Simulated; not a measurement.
# Magnetic state of GdNiGe3 from several starts

Aim: find out whether GdNiGe3 carries moments, and which collinear order costs least.

Program: an electronic-structure code. Level of theory: PBE with U = 6 eV on Gd f; plane-wave spin-polarised DFT, collinear, PAW, self-consistent single point; PAW set soft_1. Results are calculated unless marked as measured.

## (1) Set-up

Symmetry: Cmmm, No. 65, orthorhombic system. Conventional cell: a = 4.140 Å, b = 21.646 Å, c = 4.128 Å, α = 90.00°, β = 90.00°, γ = 90.00°. Nearest to Gd lie 10 Ge at 3.10 to 3.23 Å and 4 Ni at 3.18 Å. Nearest to Ni lie 5 Ge at 2.30 to 2.37 Å and 4 Gd at 3.18 Å. Nearest to Ge lie 1 Ni at 2.30 Å and 2 Ge at 2.53 Å and 6 Gd at 3.10 to 3.23 Å. Ge has 2 Ni at 2.36 Å and 5 Ge at 2.48 to 2.92 Å and 2 Gd at 3.18 Å nearest. Nearest to Ge lie 2 Ni at 2.37 Å and 5 Ge at 2.48 to 2.92 Å and 2 Gd at 3.17 Å. Farther neighbours are not listed.

As a file:

```cif
data_structure
_symmetry_space_group_name_H-M 'Cmmm'
_symmetry_Int_Tables_number 65
_cell_length_a 4.1404
_cell_length_b 21.6460
_cell_length_c 4.1278
_cell_angle_alpha 90.000
_cell_angle_beta 90.000
_cell_angle_gamma 90.000
_cell_volume 369.94
loop_
_atom_site_label
_atom_site_type_symbol
_atom_site_symmetry_multiplicity
_atom_site_Wyckoff_symbol
_atom_site_fract_x
_atom_site_fract_y
_atom_site_fract_z
_atom_site_occupancy
Gd1 Gd 4 j 0.50000 0.33156 0.50000 1
Ni1 Ni 4 i 0.50000 0.11017 0.00000 1
Ge1 Ge 4 i 0.50000 0.21655 0.00000 1
Ge2 Ge 4 j 0.50000 0.05717 0.50000 1
Ge3 Ge 4 i 0.50000 0.44274 0.00000 1
```

## (2) Start 1: ferro ++++

The first start has every moment pointing the same way.

input.yaml

```yaml
crystal:
  lattice:
    - [2.070199, -10.823014, 0.0]
    - [2.070199, 10.823014, 0.0]
    - [0.0, 0.0, 4.127765]
  atoms:
    - { symbol: Gd, position: [0.168436, 0.831564, 0.5], spin: 7.0 }
    - { symbol: Gd, position: [0.831564, 0.168436, 0.5], spin: 7.0 }
    - { symbol: Ni, position: [0.38983, 0.61017, 0.0], spin: 1.0 }
    - { symbol: Ni, position: [0.61017, 0.38983, 0.0], spin: 1.0 }
    - { symbol: Ge, position: [0.283452, 0.716548, 0.0] }
    - { symbol: Ge, position: [0.716548, 0.283452, 0.0] }
    - { symbol: Ge, position: [0.442826, 0.557174, 0.5] }
    - { symbol: Ge, position: [0.557174, 0.442826, 0.5] }
    - { symbol: Ge, position: [0.057261, 0.942739, 0.0] }
    - { symbol: Ge, position: [0.942739, 0.057261, 0.0] }
magnetization:
  spin_polarized: true
kpoints:
  mp_grid: { grid: [8, 8, 8] }
hamiltonian:
  xc: pbe
  hubbard:
    sites: [{ species: Gd, l: f, u_eff: 6.0 }]
    projectors: ortho-atomic
  pseudopotentials: { kind: paw, paw: { folder: soft_1 } }
scf:
  occupations: { method: fermi_dirac, width: 0.05 }
  lower_state_search: "off"
checkpoint:
  write: ground.run
  compress: false
  write_wavefunctions: false
  write_every: 100000
```

The run is started by

```sh
> dft run input.yaml --threads 8 --pin off --max-ram 15360MiB --backend cpu --events-out ev --progress --plain --runs-dir out
```

Numbers of over 12 decimals in the logs are rounded to 6 here.

The log of the run:

```text
basis.fft_grid_basis auto: the FFT boxes are laid along the combinations [[1, 1, 0], [0, 1, 0], [0, 0, 1]] of the cell's own vectors, 4.140, 11.019 and 4.128 Å long. The dense box has 30×75×30 points. Along the cell's own vectors, as sized, it would have 75×75×30, 2.50 times as many. Of the 8 symmetry operations that the crystal satisfies within crystal.symmetry.tolerance (time reversal apart; of a slab, those that k [...]
Engine: dft, aarch64-unknown-linux-gnu
Pseudopotentials: kind: paw
Pseudopotential: Gd, paw, valence charge 18, recommended cutoff 420 eV (normal), soft_1/Gd.paw
Pseudopotential: Ni, paw, valence charge 18, recommended cutoff 420 eV (normal), soft_1/Ni.paw
Pseudopotential: Ge, paw, valence charge 14, recommended cutoff 420 eV (normal), soft_1/Ge.paw
Functional definition: PBE
  parameter kappa = 0.804
  parameter beta = 0.066725
  exchange = pbe_x(kappa = kappa, mu = beta*pi^2/3)
  correlation = pbe_c(beta = beta)
Crystal: 10 atoms, lattice volume = 184.972 Å³
Basis set: ecut = 420 eV, 3603 PW (Γ), FFT grids on a1+a2, a2, a3
Bands: 104, of which v1, the nominal top of the filled ones, is band 78 counted from 1 (77 counted from 0)
Symmetry: 8 space group operations
Space group: Cmmm (ITA 65), of the structure as read, at distance tolerance 5.7e-5 Å
Magnetic group: BNS 65.481 (UNI 579), of the structure as read, at distance tolerance 5.7e-5 Å
k-points: 105 of 512
Non-local potential: Gd, projectors of the file, l = 0: 3, l = 1: 2, l = 2: 2, l = 3: 3
Non-local potential: Ni, projectors of the file, l = 0: 3, l = 1: 2, l = 2: 3, l = 3: 1
Non-local potential: Ge, projectors of the file, l = 0: 2, l = 1: 2, l = 2: 3, l = 3: 1
PAW form: soft (Blöchl's): semilocal exchange-correlation on the pseudo side does not see the compensation charge
PAW one-centre angular grid: Gd, 590 points (default); XC on 64 Gauss nodes
PAW one-centre angular grid: Ni, 590 points (default); XC on 64 Gauss nodes
PAW one-centre angular grid: Ge, 590 points (default); XC on 64 Gauss nodes
Initial density: superposition of atomic densities (chi_scale 0.1, normalization cell, long waves kept (reshape's long-wave potential 0.85 eV rms))
Starting moments: Σ|m| = 16 μB on 4 of 10 sites
Initial wavefunctions: pseudopotential atomic-orbital guess
Functional: x = pbe(κ = 0.804, μ = 0.219515), c = pbe(β = 0.066725)
SCF iter   1: F=—  HF=-56121.740417 eV  |F-HF|=—  |Δ(HF+E_count)|=         —  Δρ=1.75e-1 (↑1.46e-1 ↓1.75e-1)  dr2=8.29e1  dr2_m=4.24e1  M=15.561 μB ∫|m|=16.224 μB  β_m=0.30  ethr=3.10e-3  ⟨swp⟩=5.9  Hψ=75960  notcnv=0  defer=13
preconditioner: auto → Kerker (q_TF=auto, 2.652 Å⁻¹)  [metal: Δε(μ)=0.004 eV  Ē_g=16.829 eV  σ=0.050 eV  W_gap=0.02  n_scr=62 (ndim 8)  ℏωp=31.8 eV  f_vac=0.000  D(μ)=3.95/eV (n_scr^D=24)]
spin=Collinear: Kerker preconditioning applied to the charge; magnetization (m = ρ↑ − ρ↓) channel mixes plain (no charge-response kernel on spin).
SCF iter   2: F=—  HF=-56121.968960 eV  |F-HF|=—  |Δ(HF+E_count)|=   2.29e-1  Δρ=1.25e-1 (↑1.08e-1 ↓1.25e-1)  dr2=5.51e1  dr2_m=2.22e1  M=15.239 μB ∫|m|=15.888 μB  β_m=0.30  ethr=3.10e-3  ⟨swp⟩=2.1  Hψ=32408  notcnv=0  defer=2044
SCF iter   3: F=—  HF=-56118.945452 eV  |F-HF|=—  |Δ(HF+E_count)|=    3.02e0  Δρ=9.22e-2 (↑9.22e-2 ↓8.69e-2)  dr2=2.51e0  dr2_m=1.35e1  M=14.833 μB ∫|m|=15.380 μB  β_m=0.30  ethr=3.10e-3  ⟨swp⟩=4.2  Hψ=60144  notcnv=0  defer=2071
SCF iter   4: F=—  HF=-56119.413529 eV  |F-HF|=—  |Δ(HF+E_count)|=   4.68e-1  Δρ=6.98e-2 (↑6.98e-2 ↓5.95e-2)  dr2=9.40e-1  dr2_m=6.97e0  M=14.712 μB ∫|m|=15.238 μB  β_m=0.30  ethr=1.61e-3  ⟨swp⟩=3.2  Hψ=35550  notcnv=0  defer=2451
SCF iter   5: F=—  HF=-56119.757605 eV  |F-HF|=—  |Δ(HF+E_count)|=   3.44e-1  Δρ=4.73e-2 (↑4.73e-2 ↓4.54e-2)  dr2=3.62e-1  dr2_m=3.56e0  M=14.595 μB ∫|m|=15.087 μB  β_m=0.30  ethr=6.03e-4  ⟨swp⟩=3.6  Hψ=34994  notcnv=0  defer=2457
SCF iter   6: F=—  HF=-56120.003317 eV  |F-HF|=—  |Δ(HF+E_count)|=   2.46e-1  Δρ=3.33e-2 (↑3.33e-2 ↓3.22e-2)  dr2=1.41e-1  dr2_m=1.79e0  M=14.515 μB ∫|m|=15.014 μB  β_m=0.30  ethr=2.32e-4  ⟨swp⟩=3.3  Hψ=44156  notcnv=0  defer=2467
SCF iter   7: F=—  HF=-56120.035780 eV  |F-HF|=—  |Δ(HF+E_count)|=   3.25e-2  Δρ=2.40e-2 (↑2.40e-2 ↓2.37e-2)  dr2=3.64e-2  dr2_m=9.56e-1  M=14.472 μB ∫|m|=14.941 μB  β_m=0.30  ethr=9.04e-5  ⟨swp⟩=2.7  Hψ=39443  notcnv=0  defer=2445
Mixer restart at iter 7: flushing history
spin-set hold released at iteration 7 (site moments contracting): the magnetisation degrees of freedom join the quasi-Newton model from the next iteration; the mixer history was flushed
SCF iter   8: F=—  HF=-56120.096850 eV  |F-HF|=—  |Δ(HF+E_count)|=   6.11e-2  Δρ=1.77e-2 (↑1.68e-2 ↓1.77e-2)  dr2=1.37e-2  dr2_m=5.01e-1  M=14.429 μB ∫|m|=14.872 μB  β_m=0.65  ethr=2.33e-5  ⟨swp⟩=2.2  Hψ=31051  notcnv=0  defer=2441
SCF iter   9: F=—  HF=-56120.288722 eV  |F-HF|=—  |Δ(HF+E_count)|=   1.92e-1  Δρ=1.82e-2 (↑1.82e-2 ↓1.43e-2)  dr2=1.38e0  dr2_m=6.71e-3  M=14.318 μB ∫|m|=14.704 μB  β_m=0.43  ethr=8.77e-6  ⟨swp⟩=4.0  Hψ=47220  notcnv=0  defer=2446
SCF iter  10: F=—  HF=-56120.171702 eV  |F-HF|=—  |Δ(HF+E_count)|=   1.17e-1  Δρ=2.99e-3 (↑7.13e-4 ↓2.99e-3)  dr2=1.17e-2  dr2_m=4.81e-3  M=14.310 μB ∫|m|=14.685 μB  β_m=0.71  ethr=8.77e-6  ⟨swp⟩=3.1  Hψ=48377  notcnv=0  defer=2478
SCF iter  11: F=—  HF=-56120.172437 eV  |F-HF|=—  |Δ(HF+E_count)|=   7.35e-4  Δρ=1.65e-3 (↑2.65e-4 ↓1.65e-3)  dr2=4.51e-3  dr2_m=1.25e-3  M=14.297 μB ∫|m|=14.670 μB  β_m=0.86  ethr=7.48e-6  ⟨swp⟩=1.5  Hψ=20050  notcnv=0  defer=2476
SCF iter  12: F=—  HF=-56120.172776 eV  |F-HF|=—  |Δ(HF+E_count)|=   3.39e-4  Δρ=8.39e-4 (↑8.39e-4 ↓6.77e-4)  dr2=3.47e-3  dr2_m=1.57e-5  M=14.283 μB ∫|m|=14.666 μB  β_m=0.93  ethr=2.89e-6  ⟨swp⟩=2.0  Hψ=25492  notcnv=0  defer=2476
SCF iter  13: F=—  HF=-56120.172707 eV  |F-HF|=—  |Δ(HF+E_count)|=   6.89e-5  Δρ=5.65e-4 (↑5.65e-4 ↓5.01e-4)  dr2=1.74e-3  dr2_m=2.40e-6  M=14.283 μB ∫|m|=14.668 μB  β_m=0.68  ethr=2.22e-6  ⟨swp⟩=2.1  Hψ=22444  notcnv=0  defer=2476
SCF iter  14: F=—  HF=-56120.172529 eV  |F-HF|=—  |Δ(HF+E_count)|=   1.78e-4  Δρ=3.43e-5 (↑3.43e-5 ↓2.63e-5)  dr2=4.71e-5  dr2_m=3.56e-7  M=14.282 μB ∫|m|=14.667 μB  β_m=0.84  ethr=1.12e-6  ⟨swp⟩=2.0  Hψ=24574  notcnv=0  defer=2476
SCF iter  15: F=—  HF=-56120.172525 eV  |F-HF|=—  |Δ(HF+E_count)|=   4.02e-6  Δρ=7.26e-5 (↑7.26e-5 ↓6.10e-5)  dr2=3.48e-5  dr2_m=1.01e-7  M=14.282 μB ∫|m|=14.667 μB  β_m=0.82  ethr=3.02e-8  ⟨swp⟩=2.0  Hψ=23176  notcnv=0  defer=2476
SCF iter  16: F=—  HF=-56120.172522 eV  |F-HF|=—  |Δ(HF+E_count)|=   3.49e-6  Δρ=5.74e-6 (↑3.51e-6 ↓5.74e-6)  dr2=2.70e-7  dr2_m=1.06e-8  M=14.282 μB ∫|m|=14.667 μB  β_m=0.83  ethr=2.23e-8  ⟨swp⟩=2.0  Hψ=22707  notcnv=0  defer=2476
SCF iter  17: F=—  HF=-56120.172522 eV  |F-HF|=—  |Δ(HF+E_count)|=   3.30e-9  Δρ=5.60e-6 (↑4.13e-6 ↓5.60e-6)  dr2=1.13e-7  dr2_m=2.22e-9  M=14.282 μB ∫|m|=14.667 μB  β_m=0.73  ethr=6.41e-11  ⟨swp⟩=3.2  Hψ=53382  notcnv=0
SCF iter  18: F=-56120.172522 eV  HF=-56120.172522 eV  |F-HF|=8.38e-9  |Δ(HF+E_count)|=   3.16e-8  Δρ=1.61e-6 (↑1.61e-6 ↓1.23e-6)  dr2=1.09e-8  dr2_m=1.24e-9  M=14.282 μB ∫|m|=14.667 μB  ethr=6.41e-11  ⟨swp⟩=3.0  Hψ=51261  notcnv=0
SCF 1 converged in 18 iterations: F = -56120.172522 eV  dr2 = 1.09e-8
  greatest PAW one-centre occupation: 1.001 electrons in one spin orbital (limit 2), on the Ni atom at site 3 (counted from 0), in its partial waves of l = 1
SCF converged after 18 iterations
Magnetization: 14.2822 μB (85.1411 up, 70.8589 down)
Absolute magnetization: 14.6707 μB (∫|ρ↑−ρ↓|, with the PAW one-centre terms)
Spin contamination: 0.0562 ħ² per cell (⟨S²⟩ above its minimum at these occupations)
Per-site moments (μB) at R_I (Å): [(7.096932, 1.280075), (7.096932, 1.280075), (-0.021019, 0.949848), (-0.021019, 0.949848), (-0.016349, 0.949848), (-0.016349, 0.949848), (-0.010022, 0.974022), (-0.010022, 0.974022), (-0.00929167, 0.975924), (-0.00929167, 0.975924)]
Free energy (F): -56120.172522 eV
Harris-Foulkes:  -56120.172522 eV  (|F-HF|=8.38e-9)
Internal energy: -56120.148323 eV  (E = F + TS)
E sigma→0 (E₀):  -56120.160422 eV
Entropy (-TS):   -0.024199 eV (-2.420 meV/atom)
Fermi energy:    13.318745 eV
--- Per-component energies (eV) ---
  E_band       = -1330.940408
  E_kinetic    = 1959.660703
  E_local      = -23416.081352  (includes V_loc(G=0)·N_el)
  E_nonlocal   = 1959.385980
  E_hartree    = 11359.689774
  E_xc         = -1094.397334
  E_vxc        = -1124.702612  (∫ρ·V_xc dr)
  E_hubbard    = 0.212811  (on-site DFT+U / exact-exchange correction)
  E_vhub       = -41.700441  (the Hubbard potential's part of the band-sum identity)
  E_paw        = -28405.924138  (= ΣΔE_a)
  E_vpaw       = -3386.874107  (= ΣTr[D̂ρ^β])
  E_aug_tail   = 0.001943  (compensation charges beyond the density's cutoff)
  E_ewald      = -18482.696710
  E_smearing   = -0.024199  (= −TS)
  E_closure    = -0.000000  (closes the sum)
  Σ components = -56120.172522   (vs F -56120.172522, Δ=0.00e0)
Occupation matrices written to <dir>
```

The job ended after 73 s (8 threads of Arm Neoverse V1, shared host; peak memory 3.5 GiB; 9.2 min of CPU time).

The column dr2 measures how far the density is from self-consistency, as an energy; F and HF (Harris–Foulkes) agree once it is small.

Site moment by atom:

```csv
atom,site moment (μB)
Gd1,7.10
Gd2,7.10
Ni3,-0.02
Ni4,-0.02
Ge5,-0.02
Ge6,-0.02
Ge7,-0.01
Ge8,-0.01
Ge9,-0.01
Ge10,-0.01
```

The run ends ferromagnetic, with moments up to 7.10 μB; some typed moments fell under 0.15 μB.

## (3) Run 2 (antiferro +−+−)

Opposed moments come next; the k mesh has the same density, so that energies compare.

Edit input.yaml of step 2 so:

```diff
@@ -7,5 +7,5 @@
     - { symbol: Gd, position: [0.168436, 0.831564, 0.5], spin: 7.0 }
-    - { symbol: Gd, position: [0.831564, 0.168436, 0.5], spin: 7.0 }
+    - { symbol: Gd, position: [0.831564, 0.168436, 0.5], spin: -7.0 }
     - { symbol: Ni, position: [0.38983, 0.61017, 0.0], spin: 1.0 }
-    - { symbol: Ni, position: [0.61017, 0.38983, 0.0], spin: 1.0 }
+    - { symbol: Ni, position: [0.61017, 0.38983, 0.0], spin: -1.0 }
     - { symbol: Ge, position: [0.283452, 0.716548, 0.0] }
```

The log of the run:

```text
[...]
Crystal: 10 atoms, lattice volume = 184.972 Å³
Basis set: ecut = 420 eV, 3603 PW (Γ), FFT grids on a1+a2, a2, a3
Bands: 104, of which v1, the nominal top of the filled ones, is band 78 counted from 1 (77 counted from 0)
Symmetry: 4 space group operations
[...]
k-points: 105 of 512 (time reversal used)
[...]
Starting moments: Σ|m| = 16 μB on 4 of 10 sites
Starting magnetic order: antiferromagnet; an inversion exchanges its spin sublattices: spin-degenerate at every k-point
[...]
SCF iter   1: F=—  HF=-56121.991275 eV  |F-HF|=—  |Δ(HF+E_count)|=         —  Δρ=1.61e-1 (↑1.61e-1 ↓1.61e-1)  dr2=8.22e1  dr2_m=4.23e1  M=0.000 μB ∫|m|=16.415 μB  β_m=0.30  ethr=3.10e-3  ⟨swp⟩=6.0  Hψ=77700  notcnv=0  defer=8
[...]
SCF iter  19: F=-56120.183979 eV  HF=-56120.183979 eV  |F-HF|=1.68e-8  |Δ(HF+E_count)|=  3.57e-10  Δρ=2.22e-6 (↑2.11e-6 ↓2.22e-6)  dr2=2.56e-8  dr2_m=1.62e-9  M=-0.000 μB ∫|m|=14.692 μB  ethr=6.41e-11  ⟨swp⟩=3.0  Hψ=52459  notcnv=0
SCF 1 converged in 19 iterations: F = -56120.183979 eV  dr2 = 2.56e-8
[...]
SCF converged after 19 iterations
Magnetization: -0.0000 μB (78.0000 up, 78.0000 down)
Absolute magnetization: 14.7043 μB (∫|ρ↑−ρ↓|, with the PAW one-centre terms)
[...]
Per-site moments (μB) at R_I (Å): [(7.114968, 1.280075), (-7.114968, 1.280075), (0.00877042, 0.949848), (-0.00877101, 0.949848), (0.00604271, 0.949848), (-0.00604273, 0.949848), (0.00303754, 0.974022), (-0.00303753, 0.974022), (-0.004895, 0.975924), (0.00489501, 0.975924)]
Free energy (F): -56120.183979 eV
[...]
Internal energy: -56120.160664 eV  (E = F + TS)
E sigma→0 (E₀):  -56120.172321 eV
Entropy (-TS):   -0.023315 eV (-2.332 meV/atom)
Fermi energy:    13.316269 eV
[...]
Occupation matrices written to <dir>
```

Run time: 2.1 min. Hardware: 8 threads; peak memory 3.6 GiB.

Site moment by atom:

```csv
atom,site moment (μB)
Gd1,7.11
Gd2,-7.11
Ni3,0.01
Ni4,-0.01
Ge5,0.01
Ge6,-0.01
Ge7,0.00
Ge8,0.00
Ge9,0.00
Ge10,0.00
```

The run ends antiferromagnetic, with moments up to 7.11 μB; some typed moments fell under 0.15 μB, 1.15 meV an atom below the first run in free energy.

## (4) Order 3, typed as antiferro +−−+

A self-consistent run from these starting moments shows which magnetic state they lead to.

Edit input.yaml of step 3 so:

```diff
@@ -8,4 +8,4 @@
     - { symbol: Gd, position: [0.831564, 0.168436, 0.5], spin: -7.0 }
-    - { symbol: Ni, position: [0.38983, 0.61017, 0.0], spin: 1.0 }
-    - { symbol: Ni, position: [0.61017, 0.38983, 0.0], spin: -1.0 }
+    - { symbol: Ni, position: [0.38983, 0.61017, 0.0], spin: -1.0 }
+    - { symbol: Ni, position: [0.61017, 0.38983, 0.0], spin: 1.0 }
     - { symbol: Ge, position: [0.283452, 0.716548, 0.0] }
```

The log of the run:

```text
[...]
Crystal: 10 atoms, lattice volume = 184.972 Å³
Basis set: ecut = 420 eV, 3603 PW (Γ), FFT grids on a1+a2, a2, a3
Bands: 104, of which v1, the nominal top of the filled ones, is band 78 counted from 1 (77 counted from 0)
Symmetry: 4 space group operations
[...]
k-points: 105 of 512 (time reversal used)
[...]
Free energy (F): -56120.183979 eV
[...]
Internal energy: -56120.160664 eV  (E = F + TS)
E sigma→0 (E₀):  -56120.172321 eV
Entropy (-TS):   -0.023315 eV (-2.332 meV/atom)
Fermi energy:    13.316274 eV
[...]
Occupation matrices written to <dir>
[key lines of the parts left out:]
SCF converged after 20 iterations
Magnetization: 0.0000 μB (78.0000 up, 78.0000 down)
```

Elapsed: 2.4 min, on 8 threads; peak memory 3.6 GiB; 19 min of CPU time.

Site moment by atom:

```csv
atom,site moment (μB)
Gd1,7.11
Gd2,-7.11
Ni3,0.01
Ni4,-0.01
Ge5,0.01
Ge6,-0.01
Ge7,0.00
Ge8,0.00
Ge9,0.00
Ge10,0.00
```

The run ends antiferromagnetic, with moments up to 7.11 μB; some typed moments fell under 0.15 μB, 1.15 meV an atom below the first run in free energy.

(Part 1 of 2 ends here.)

[Logs and program files are shortened in this print: banners, set-up blocks, solver, clock and traceback lines can be left out without a mark of their own.]

[Logs are printed without paths, hosts, clocks, repeated set-up lines and the standing remarks that a program may print on its own settings, such as how far it seeks lower states.]

[Hosts, paths, dates, database ids (printed as entryN), source tags and the programs' standing remarks are cut or masked in the printed files.]

[Where a cell is said to come from a database of computed structures, the database is the Materials Project.]
